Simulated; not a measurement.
## HfO2 (Fm-3m): least direct gap against volume

The cell of HfO2 (Fm-3m) is scaled evenly and the response computed anew at each volume, on one mesh. The atoms keep their fractional positions.

Symmetry: Fm-3m, No. 225, cubic system. Conventional cell: a = 5.115 Å, b = 5.115 Å, c = 5.115 Å, α = 90.00°, β = 90.00°, γ = 90.00°. Around Hf on site a lie 8 O at 2.21 Å. O on site c is surrounded by 4 Hf at 2.21 Å.

Method: PBE, independent particles, k-mesh 8×8×8 with interpolation inside its cells, Gaussian parameter 0.1 eV.

Launch of the response step: `dft run input.yaml --threads 4 --pin off --max-ram 8192MiB --backend cpu --events-out ev --progress --plain --runs-dir out`. The series took 39 s in all, on 4 threads of Arm Neoverse V2, with other jobs on the host.

```tsv
V/V₀	V (Å³, primitive cell)	least direct gap (eV)
0.94	31.45	3.8725
0.96	32.12	3.8215
0.98	32.79	3.7709
1.00	33.46	3.7204
1.02	34.13	3.6732
1.04	34.79	?
1.06	35.46	3.5749
```

For small changes the quantity should be close to linear in ln V.

Working, on the rows shown:

| x = ln(V/V₀) | y = least direct gap |
| --- | --- |
| -0.0618754 | 3.8725 |
| -0.040822 | 3.8215 |
| -0.0202027 | 3.7709 |
| 0 | 3.7204 |
| 0.0198026 | 3.6732 |
| 0.0582689 | 3.5749 |

Means: x̄ = -0.0074714, ȳ = 3.7389. Σ(x − x̄)(y − ȳ) = -0.02314, Σ(x − x̄)² = 0.009356. Slope = -0.02314 / 0.009356 = -2.474; intercept = ȳ − slope · x̄ = 3.7204. The line misses the rows shown by at most 0.0018 eV.

**Question.** What does the fit predict for the withheld row, and how well does it do?

**Answer.** At x = 0.039221 the line gives y = 3.6234 eV. The run gave 3.6239 eV, so the interpolation is off by 0.0005 eV, 0.2 % of the range in the table.

Between the rows on either side of x = 0 the slope is (3.6732 − 3.7709) / (0.019803 − (-0.020203)) = -2.442. That is a volume deformation potential of -2.4 eV: the least direct gap on this mesh widens by 24 meV for each per cent of compression. PBE gaps are as a rule too small. Spin-orbit coupling is left out.

[Logs are printed without paths, hosts, clocks, repeated set-up lines and the standing remarks that a program may print on its own settings, such as how far it seeks lower states.]
